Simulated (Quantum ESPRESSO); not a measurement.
# Collinear magnetic orders of MnS2 (Hauerite) with Quantum ESPRESSO, part 2 of 2

Aim: find out which collinear order of MnS2 (Hauerite) costs least.

Quantum ESPRESSO 7.5; LDA with U = 4 eV on Mn d (ortho-atomic projectors); plane waves with GBRV 1.5 LDA potentials, no spin-orbit coupling.

So far, absolute magnetization (μB): step 2 (run 1, typed as ferro ++++) 20.0.

## 3. Run 2, typed as antiferro ++−−

Input file pw.in:

```
&CONTROL
  calculation = 'scf'
  prefix = 'pwscf'
  outdir = './tmp'
  pseudo_dir = './pseudo'
  disk_io = 'nowf'
/
&SYSTEM
  ibrav = 0
  celldm(1) = 8
  nat = 12
  ntyp = 3
  ecutwfc = 40
  ecutrho = 280
  nbnd = 70
  occupations = 'smearing'
  smearing = 'fd'
  degauss = 0.00367493
  nspin = 2
  starting_magnetization(1) = 0.3
  starting_magnetization(2) = -0.3
  starting_magnetization(3) = 0
/
&ELECTRONS
  conv_thr = 2.4d-08
  electron_maxstep = 150
  mixing_beta = 0.3
/
ATOMIC_SPECIES
Mn1    54.9380 mn_lda_v1.5.uspp.F.UPF
Mn2    54.9380 mn_lda_v1.5.uspp.F.UPF
S      32.0600 s_lda_v1.4.uspp.F.UPF
CELL_PARAMETERS alat
   1.4402075227304    0.0000000000000    0.0000000000000
   0.0000000000000    1.4402075227304    0.0000000000000
   0.0000000000000    0.0000000000000    1.4402075227304
ATOMIC_POSITIONS crystal
Mn1     0.0000000000    0.0000000000    0.0000000000
Mn1     0.5000000000    0.0000000000    0.5000000000
Mn2     0.5000000000    0.5000000000    0.0000000000
Mn2     0.0000000000    0.5000000000    0.5000000000
S       0.4012000000    0.4012000000    0.4012000000
S       0.0988000000    0.5988000000    0.9012000000
S       0.9012000000    0.0988000000    0.5988000000
S       0.5988000000    0.9012000000    0.0988000000
S       0.5988000000    0.5988000000    0.5988000000
S       0.9012000000    0.4012000000    0.0988000000
S       0.0988000000    0.9012000000    0.4012000000
S       0.4012000000    0.0988000000    0.9012000000
K_POINTS automatic
4 4 4 0 0 0
HUBBARD {ortho-atomic}
U Mn1-3d 4.0000
U Mn2-3d 4.0000
```

On the command line:

```
OMP_NUM_THREADS=1 mpirun -n 4 pw.x -nk 4 -in pw.in > pw.out
```

The program printed:

```text
[banner, memory and clock lines left out]
Program PWSCF v.7.5 starts

     Message from routine setup:
     using ibrav=0 with symmetry is DISCOURAGED, use correct ibrav instead

     bravais-lattice index     =            0
     lattice parameter (alat)  =       8.0000  a.u.
     unit-cell volume          =    1529.4849 (a.u.)^3
     number of atoms/cell      =           12
     number of atomic types    =            3
     number of electrons       =       108.00
     number of Kohn-Sham states=           70
     kinetic-energy cutoff     =      40.0000  Ry
     charge density cutoff     =     280.0000  Ry
     scf convergence threshold =      2.4E-08
     mixing beta               =       0.3000
     number of iterations used =            8  plain     mixing
     Exchange-correlation=  SLA  PZ   NOGX NOGC
                           (   1   1   0   0   0   0   0)
     Hubbard projectors: ortho-atomic
     Hubbard parameters of DFT+U (Dudarev formulation) in eV:
     U(Mn1-3d) =  4.0000
     U(Mn2-3d) =  4.0000

     Internal variables: lda_plus_u =T, lda_plus_u_kind = 0

     Internal variables: orbital_resolved =F, hub_pot_fix =F, apply_U = F

     celldm(1)=   8.000000  celldm(2)=   0.000000  celldm(3)=   0.000000
     celldm(4)=   0.000000  celldm(5)=   0.000000  celldm(6)=   0.000000

     crystal axes: (cart. coord. in units of alat)
               a(1) = (   1.440208   0.000000   0.000000 )
               a(2) = (   0.000000   1.440208   0.000000 )
               a(3) = (   0.000000   0.000000   1.440208 )

     reciprocal axes: (cart. coord. in units 2 pi/alat)
               b(1) = (  0.694344  0.000000  0.000000 )
               b(2) = (  0.000000  0.694344  0.000000 )
               b(3) = (  0.000000  0.000000  0.694344 )

     PseudoPot. # 1 for Mn read from file:
     mn_lda_v1.5.uspp.F.UPF
     Pseudo is Ultrasoft + core correction, Zval = 15.0

     PseudoPot. # 2 for Mn read from file:
     mn_lda_v1.5.uspp.F.UPF
     Pseudo is Ultrasoft + core correction, Zval = 15.0

     PseudoPot. # 3 for S  read from file:
     s_lda_v1.4.uspp.F.UPF
     Pseudo is Ultrasoft + core correction, Zval =  6.0

     atomic species   valence    mass     pseudopotential
     Mn1              15.00    54.93800     Mn( 1.00)
     Mn2              15.00    54.93800     Mn( 1.00)
     S                 6.00    32.06000     S ( 1.00)

     Starting magnetic structure
     atomic species   magnetization
     Mn1             0.300
     Mn2            -0.300
     S               0.000

      4 Sym. Ops., with inversion, found ( 2 have fractional translation)

   Cartesian axes

     site n.     atom                  positions (alat units)
         1        Mn1    tau(   1) = (   0.0000000   0.0000000   0.0000000  )
         2        Mn1    tau(   2) = (   0.7201038   0.0000000   0.7201038  )
         3        Mn2    tau(   3) = (   0.7201038   0.7201038   0.0000000  )
         4        Mn2    tau(   4) = (   0.0000000   0.7201038   0.7201038  )
         5        S      tau(   5) = (   0.5778113   0.5778113   0.5778113  )
         6        S      tau(   6) = (   0.1422925   0.8623963   1.2979150  )
         7        S      tau(   7) = (   1.2979150   0.1422925   0.8623963  )
         8        S      tau(   8) = (   0.8623963   1.2979150   0.1422925  )
         9        S      tau(   9) = (   0.8623963   0.8623963   0.8623963  )
        10        S      tau(  10) = (   1.2979150   0.5778113   0.1422925  )
        11        S      tau(  11) = (   0.1422925   1.2979150   0.5778113  )
        12        S      tau(  12) = (   0.5778113   0.1422925   1.2979150  )

     number of k points=    30  Fermi-Dirac smearing, width (Ry)=  0.0037
                       cart. coord. in units 2pi/alat
        k(    1) = (   0.0000000   0.0000000   0.0000000), wk =   0.0156250
        k(    2) = (   0.0000000   0.0000000   0.1735861), wk =   0.0312500
        k(    3) = (   0.0000000   0.0000000  -0.3471722), wk =   0.0156250
        k(    4) = (   0.0000000   0.1735861   0.1735861), wk =   0.0625000
        k(    5) = (   0.0000000   0.1735861  -0.3471722), wk =   0.0312500
        [... 25 further k-points ...]

     Dense  grid:   121265 G-vectors     FFT dimensions: (  64,  64,  64)

     Smooth grid:    52299 G-vectors     FFT dimensions: (  48,  48,  48)

     Check: negative core charge=   -0.000027
     Generating pointlists ...
     new r_m :   0.2524 (alat units)  2.0191 (a.u.) for type    1
     new r_m :   0.2524 (alat units)  2.0191 (a.u.) for type    2
     new r_m :   0.2033 (alat units)  1.6266 (a.u.) for type    3

     Initial potential from superposition of free atoms

     starting charge     105.9995, renormalised to     108.0000

     STARTING HUBBARD OCCUPATIONS:

     =================== HUBBARD OCCUPATIONS ===================
     ------------------------ ATOM    1 ------------------------
     Tr[ns(  1)] (up, down, total) =   5.00000  0.00000  5.00000
     Atomic magnetic moment for atom   1 =   5.00000
     [... lines left out ...]
     ------------------------ ATOM    2 ------------------------
     Tr[ns(  2)] (up, down, total) =   5.00000  0.00000  5.00000
     Atomic magnetic moment for atom   2 =   5.00000
     [... lines left out ...]
     ------------------------ ATOM    3 ------------------------
     Tr[ns(  3)] (up, down, total) =   0.00000  5.00000  5.00000
     Atomic magnetic moment for atom   3 =  -5.00000
     [... lines left out ...]
     ------------------------ ATOM    4 ------------------------
     Tr[ns(  4)] (up, down, total) =   0.00000  5.00000  5.00000
     Atomic magnetic moment for atom   4 =  -5.00000
     [... lines left out ...]
     Number of occupied Hubbard levels =   20.0000

     Atomic wfc used for Hubbard projectors are orthogonalized

     Starting wfcs are   84 randomized atomic wfcs

     Self-consistent Calculation

     iteration #  1     ecut=    40.00 Ry     beta= 0.30
     Davidson diagonalization with overlap
     ethr =  1.00E-02,  avg # of iterations =  4.0

     =================== HUBBARD OCCUPATIONS ===================
     ------------------------ ATOM    1 ------------------------
     Tr[ns(  1)] (up, down, total) =   4.89637  0.19809  5.09446
     Atomic magnetic moment for atom   1 =   4.69828
     [... lines left out ...]
     ------------------------ ATOM    2 ------------------------
     Tr[ns(  2)] (up, down, total) =   4.89637  0.19809  5.09446
     Atomic magnetic moment for atom   2 =   4.69828
     [... lines left out ...]
     ------------------------ ATOM    3 ------------------------
     Tr[ns(  3)] (up, down, total) =   0.19809  4.89637  5.09447
     Atomic magnetic moment for atom   3 =  -4.69828
     [... lines left out ...]
     ------------------------ ATOM    4 ------------------------
     Tr[ns(  4)] (up, down, total) =   0.19809  4.89637  5.09447
     Atomic magnetic moment for atom   4 =  -4.69828
     [... lines left out ...]
     Number of occupied Hubbard levels =   20.3779

     Threshold (ethr) on eigenvalues was too large:
     Diagonalizing with lowered threshold

     Davidson diagonalization with overlap
     ethr =  9.43E-04,  avg # of iterations =  2.0

     total energy              =   -1037.17084421 Ry
     estimated scf accuracy    <       1.10241110 Ry

     total magnetization       =    -0.00 Bohr mag/cell
     absolute magnetization    =    19.07 Bohr mag/cell

     iteration #  2     ecut=    40.00 Ry     beta= 0.30
     Davidson diagonalization with overlap
     ethr =  1.02E-03,  avg # of iterations =  2.1

     total energy              =   -1037.35018904 Ry
     estimated scf accuracy    <       0.11608579 Ry

     total magnetization       =    -0.00 Bohr mag/cell
     absolute magnetization    =    19.00 Bohr mag/cell

     [... further iterations left out ...]

     iteration # 12     ecut=    40.00 Ry     beta= 0.30
     Davidson diagonalization with overlap
     ethr =  3.31E-11,  avg # of iterations =  6.0

     negative rho (up, down):  1.097E-03 1.097E-03

     total energy              =   -1037.37754991 Ry
     estimated scf accuracy    <       0.00000018 Ry

     total magnetization       =     0.00 Bohr mag/cell
     absolute magnetization    =    19.04 Bohr mag/cell

     iteration # 13     ecut=    40.00 Ry     beta= 0.30
     Davidson diagonalization with overlap
     ethr =  3.31E-11,  avg # of iterations =  2.2

     negative rho (up, down):  1.097E-03 1.097E-03

     Magnetic moment per site  (integrated on atomic sphere of radius R)
     atom   1 (R=0.252)  charge= 13.1654  magn=  4.3714
     atom   2 (R=0.252)  charge= 13.1654  magn=  4.3714
     atom   3 (R=0.252)  charge= 13.1654  magn= -4.3714
     atom   4 (R=0.252)  charge= 13.1654  magn= -4.3714
     atom   5 (R=0.203)  charge=  3.1508  magn= -0.0159
     atom   6 (R=0.203)  charge=  3.1508  magn= -0.0159
     atom   7 (R=0.203)  charge=  3.1508  magn=  0.0159
     atom   8 (R=0.203)  charge=  3.1508  magn=  0.0159
     atom   9 (R=0.203)  charge=  3.1508  magn= -0.0159
     atom  10 (R=0.203)  charge=  3.1508  magn= -0.0159
     atom  11 (R=0.203)  charge=  3.1508  magn=  0.0159
     atom  12 (R=0.203)  charge=  3.1508  magn=  0.0159

     End of self-consistent calculation

     =================== HUBBARD OCCUPATIONS ===================
     ------------------------ ATOM    1 ------------------------
     Tr[ns(  1)] (up, down, total) =   4.95732  0.32997  5.28729
     Atomic magnetic moment for atom   1 =   4.62735
     [... lines left out ...]
     ------------------------ ATOM    2 ------------------------
     Tr[ns(  2)] (up, down, total) =   4.95732  0.32997  5.28729
     Atomic magnetic moment for atom   2 =   4.62735
     [... lines left out ...]
     ------------------------ ATOM    3 ------------------------
     Tr[ns(  3)] (up, down, total) =   0.32997  4.95732  5.28729
     Atomic magnetic moment for atom   3 =  -4.62735
     [... lines left out ...]
     ------------------------ ATOM    4 ------------------------
     Tr[ns(  4)] (up, down, total) =   0.32997  4.95732  5.28729
     Atomic magnetic moment for atom   4 =  -4.62735
     [... lines left out ...]
     Number of occupied Hubbard levels =   21.1492

     [... lines left out ...]
     the Fermi energy is     8.9452 ev

!    total energy              =   -1037.37754991 Ry
     estimated scf accuracy    <       0.00000002 Ry
     smearing contrib. (-TS)   =      -0.00000109 Ry
     internal energy E=F+TS    =   -1037.37754882 Ry

     The total energy is F=E-TS. E is the sum of the following terms:
     one-electron contribution =    -593.09007065 Ry
     hartree contribution      =     334.82387224 Ry
     xc contribution           =    -172.73200421 Ry
     ewald contribution        =    -606.57718300 Ry
     Hubbard energy            =       0.19783680 Ry

     total magnetization       =     0.00 Bohr mag/cell
     absolute magnetization    =    19.04 Bohr mag/cell

     convergence has been achieved in  13 iterations
```

Wall time 3.9 min (4 MPI ranks of Arm Neoverse V2, shared host); peak memory 1.5 GiB; 16 min of CPU time.

Spin moment in the atom's sphere by atom:

| atom | spin moment in the atom's sphere (μB) |
| --- | --- |
| Mn1 | 4.37 |
| Mn2 | 4.37 |
| Mn3 | -4.37 |
| Mn4 | -4.37 |
| S5 | -0.02 |
| S6 | -0.02 |
| S7 | 0.02 |
| S8 | 0.02 |
| S9 | -0.02 |
| S10 | -0.02 |
| S11 | 0.02 |
| S12 | 0.02 |

This step gave:

* smearing term TS: 1.48e-5 eV
* magnetization: 0 μB
* absolute magnetization: 19.04 μB
* final state: antiferromagnetic

Spin density in the ac plane at fractional y = 0.000, with atoms of Mn within 0.2 Å of it.

Ten even steps from '0' (0.0 e/Å³) to '9' (6.7 e/Å³), each cell a mean:
```
72000000000000015
10000000000000001
00000000000000000
00000000000000000
00000000000000000
00000000000000000
00000000110000000
00000002751000000
00000003971000000
00000001320000000
00000000000000000
00000000000000000
00000000000000000
00000000000000000
00000000000000000
41000000000000003
94000000000000017
```
Columns run along a (6.1 Å), rows up along c (6.1 Å). Atoms in or near the plane, at fractional coordinates: Mn at (0.00, 0.00), Mn at (0.50, 0.50).

Valence density in the ac plane at fractional y = 0.000, with atoms of Mn within 0.2 Å of it. It is the smooth field of the valence electrons, not physical close to the nuclei.

Ten steps, logarithmic in the rise over the least value, from '0' (0 e/Å³) to '9' (16 e/Å³), each cell a mean:
```
98412344432211259
64212344321000135
21012344320000012
10001233210000122
21000112110001233
21000012221012343
32100024663123444
33211138996222344
43332148996212233
34432136884100123
34432112432000012
33321001111100001
22210000122210001
11100001233321001
43100001344431123
86310112344432248
98411233343321269
```
Columns run along a (6.1 Å), rows up along c (6.1 Å). Atoms in or near the plane, at fractional coordinates: Mn at (0.00, 0.00), Mn at (0.50, 0.50).

## 4. Start 3: ferri +++−

pw.in, as its differences from that of step 3:

```diff
@@ -14,3 +14,3 @@
   ecutrho = 280
-  nbnd = 70
+  nbnd = 74
   occupations = 'smearing'
@@ -39,3 +39,3 @@
 Mn1     0.5000000000    0.0000000000    0.5000000000
-Mn2     0.5000000000    0.5000000000    0.0000000000
+Mn1     0.5000000000    0.5000000000    0.0000000000
 Mn2     0.0000000000    0.5000000000    0.5000000000
```

The program printed:

```text
     [... lines left out ...]
Program PWSCF v.7.5 starts
     [... lines left out ...]
     number of atoms/cell      =           12
     [... lines left out ...]
     number of electrons       =       108.00
     number of Kohn-Sham states=           74
     kinetic-energy cutoff     =      40.0000  Ry
     charge density cutoff     =     280.0000  Ry
     scf convergence threshold =      2.4E-08
     [... lines left out ...]
      6 Sym. Ops., with inversion, found ( 4 have fractional translation)
     [... lines left out ...]
     number of k points=    14  Fermi-Dirac smearing, width (Ry)=  0.0037
     [... lines left out ...]
     iteration # 12     ecut=    40.00 Ry     beta= 0.30
     [... lines left out ...]
     Magnetic moment per site  (integrated on atomic sphere of radius R)
     atom   1 (R=0.252)  charge= 13.1613  magn=  4.3961
     atom   2 (R=0.252)  charge= 13.1613  magn=  4.3961
     atom   3 (R=0.252)  charge= 13.1613  magn=  4.3961
     atom   4 (R=0.252)  charge= 13.1700  magn= -4.3459
     atom   5 (R=0.203)  charge=  3.1510  magn=  0.0195
     atom   6 (R=0.203)  charge=  3.1510  magn=  0.0195
     atom   7 (R=0.203)  charge=  3.1510  magn=  0.0195
     atom   8 (R=0.203)  charge=  3.1533  magn=  0.0521
     atom   9 (R=0.203)  charge=  3.1510  magn=  0.0195
     atom  10 (R=0.203)  charge=  3.1510  magn=  0.0195
     atom  11 (R=0.203)  charge=  3.1510  magn=  0.0195
     atom  12 (R=0.203)  charge=  3.1533  magn=  0.0521
     [... lines left out ...]
     Tr[ns(  1)] (up, down, total) =   4.96056  0.31238  5.27294
     [... lines left out ...]
     Tr[ns(  2)] (up, down, total) =   4.96056  0.31238  5.27294
     [... lines left out ...]
     Tr[ns(  3)] (up, down, total) =   4.96056  0.31238  5.27294
     [... lines left out ...]
     Tr[ns(  4)] (up, down, total) =   0.34842  4.95402  5.30244
     [... lines left out ...]
     the Fermi energy is     8.9562 ev
!    total energy              =   -1037.37281529 Ry
     estimated scf accuracy    <          7.9E-09 Ry
     smearing contrib. (-TS)   =      -0.00000227 Ry
     [... lines left out ...]
     total magnetization       =    10.00 Bohr mag/cell
     absolute magnetization    =    19.29 Bohr mag/cell
     convergence has been achieved in  12 iterations
```

The job ended after 1.8 min (4 MPI ranks; peak memory 1.2 GiB; 7.3 min of CPU time).

Spin moment in the atom's sphere by atom:

| atom | spin moment in the atom's sphere (μB) |
| --- | --- |
| Mn1 | 4.40 |
| Mn2 | 4.40 |
| Mn3 | 4.40 |
| Mn4 | -4.35 |
| S5 | 0.02 |
| S6 | 0.02 |
| S7 | 0.02 |
| S8 | 0.05 |
| S9 | 0.02 |
| S10 | 0.02 |
| S11 | 0.02 |
| S12 | 0.05 |

Numbers from this step:

```yaml
smearing_term_ts: 3.08e-5 eV
magnetization: 10 μB
absolute_magnetization: 19.29 μB
final_state: ferrimagnetic
```

## 5. Ranking

An order is kept where moments of 0.15 μB or more survive with the typed signs; meshes match where a doubled cell samples the same k points as the first cell.

Ferrimagnetic means that a moment over 0.15 μB on a transition or rare-earth metal, induced ones included, opposes the net moment. Orders:

| start | final state | typed order kept | energy over the lowest (meV a seeded atom) | largest site moment (μB) | net moment (μB a cell of the first run) | mesh matched | CPU time (s) |
| --- | --- | --- | --- | --- | --- | --- | --- |
| ferro ++++ | ferromagnetic | yes | 64.43 | 4.42 | 20 | yes | 415.6 |
| antiferro ++-- | antiferromagnetic | yes | 0 | 4.371 | 0 | yes | 945 |
| ferri +++- | ferrimagnetic | yes | 16.1 | 4.396 | 10 | yes | 439.4 |

## 6. Occupations of the corrected shells in the lowest state

Occupations of the Hubbard shells:

| block | type | shell | spin | electrons | occupation numbers |
| --- | --- | --- | --- | --- | --- |
| 1 | Mn1 | 3d | up | 4.957 | 0.989 0.990 0.991 0.992 0.995 |
| 1 | Mn1 | 3d | down | 0.33 | 0.016 0.019 0.035 0.126 0.134 |
| 2 | Mn1 | 3d | up | 4.957 | 0.989 0.990 0.991 0.992 0.995 |
| 2 | Mn1 | 3d | down | 0.33 | 0.016 0.019 0.035 0.126 0.134 |
| 3 | Mn2 | 3d | up | 0.33 | 0.016 0.019 0.035 0.126 0.134 |
| 3 | Mn2 | 3d | down | 4.957 | 0.989 0.990 0.991 0.992 0.995 |
| 4 | Mn2 | 3d | up | 0.33 | 0.016 0.019 0.035 0.126 0.134 |
| 4 | Mn2 | 3d | down | 4.957 | 0.989 0.990 0.991 0.992 0.995 |

## 7. Outcome

```
lowest state found      : antiferromagnetic (from antiferro ++--)
largest site moment     : 4.37 μB
next state with moments : ferrimagnetic, 16.1 meV a seeded atom higher
```

This is the lowest of 3 collinear or spinless starts, no proof of the ground state.

[Logs and program files are shortened in this print: banners, set-up blocks, solver, clock and traceback lines can be left out without a mark of their own.]

[Logs are printed without paths, hosts, clocks, repeated set-up lines and the standing remarks that a program may print on its own settings, such as how far it seeks lower states.]

[Hosts, paths, dates, database ids (printed as entryN), source tags and the programs' standing remarks are cut or masked in the printed files.]

[Where a cell is said to come from a database of computed structures, the database is the Materials Project.]
